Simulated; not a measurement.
Entries from a set of simulations; values are calculated unless marked as measured.

MgSc (Pm-3m): coupling and resistivity against added charge. Symmetry: Pm-3m, No. 221, cubic system. The conventional cell has a = 3.563 Å, b = 3.563 Å, c = 3.563 Å, α = 90.00°, β = 90.00°, γ = 90.00°. Nearest to Mg lie 8 Sc at 3.09 Å. Sc has 8 Mg at 3.09 Å nearest. Farther neighbours are not listed. The calculation used DFT PBEsol, scalar-relativistic, plane waves, PAW; PAW set soft_1, with cutoff 420 eV, 6×6×6 k-mesh, Methfessel-Paxton occupations, smearing width 0.2 eV, 12×12×12 scattering mesh, 2×2×2 q-mesh, PAW set soft 1 in one of its runs. The run is PBEsol, q 2×2×2, k 6×6×6, scattering 12×12×12, the coupling constant λ is 0.324 and the log mean phonon energy ħω_log is 16.6 meV. The states at the Fermi level are 1.27 states/eV/spin/cell. The resistivity at 300 K is 29 μΩ cm, the Drude plasma energy is 3.97 eV and the resistivity times mean free path is 11.2 × 10⁻¹⁶ Ω m². The change between its two finest scattering meshes is λ 9 %, resistivity at 300 K 56 %. The time of that run is 18 s and the -0.4 electrons a cell: N(E_F), λ, ρ(300 K) are 1.70 states/eV a spin, 0.377, 45.8 μΩ cm. The -0.2 electrons a cell: N(E_F), λ, ρ(300 K) are 1.70 states/eV a spin, 0.398, 35.9 μΩ cm. The -0.1 electrons a cell: N(E_F), λ, ρ(300 K) are 1.61 states/eV a spin, 0.382, 32.2 μΩ cm and the +0 electrons a cell: N(E_F), λ, ρ(300 K) are 1.27 states/eV a spin, 0.324, 29 μΩ cm. The +0.1 electrons a cell: N(E_F), λ, ρ(300 K) are 1.19 states/eV a spin, 0.316, 27.2 μΩ cm. It took 9 runs, 1.9 min in all on 4 threads of Intel Xeon Platinum 8488C (Sapphire Rapids), shared host (the runs of this entry). Over the 5 runs that ended, ρ(300 K) of MgSc (Pm-3m) spans 27.2 to 45.8 μΩ cm and λ 0.316 to 0.398; the run with 0.4 holes added a cell on a uniform background lies farthest from the median resistivity of 32.2 (+42 %). λ rises and falls with the density of states across the fillings, though the phonons change too. The resistivity is not converged: the component that moves most changes by 56 % between the two finest meshes at 300 K. The cell is held at the neutral lattice, and the background stands in for dopants, which would also scatter. With +0.2 and +0.4 electrons a cell a mode turns imaginary on these meshes. In the run quoted no mode is imaginary at the wavevectors of the 2×2×2 mesh; another run of the session found or stopped at an imaginary mode. Only scattering by harmonic phonons counts; impurities, grain boundaries and thermal expansion are left out.

[Hosts, paths, dates, database ids (printed as entryN), source tags and the programs' standing remarks are cut or masked in the printed files.]
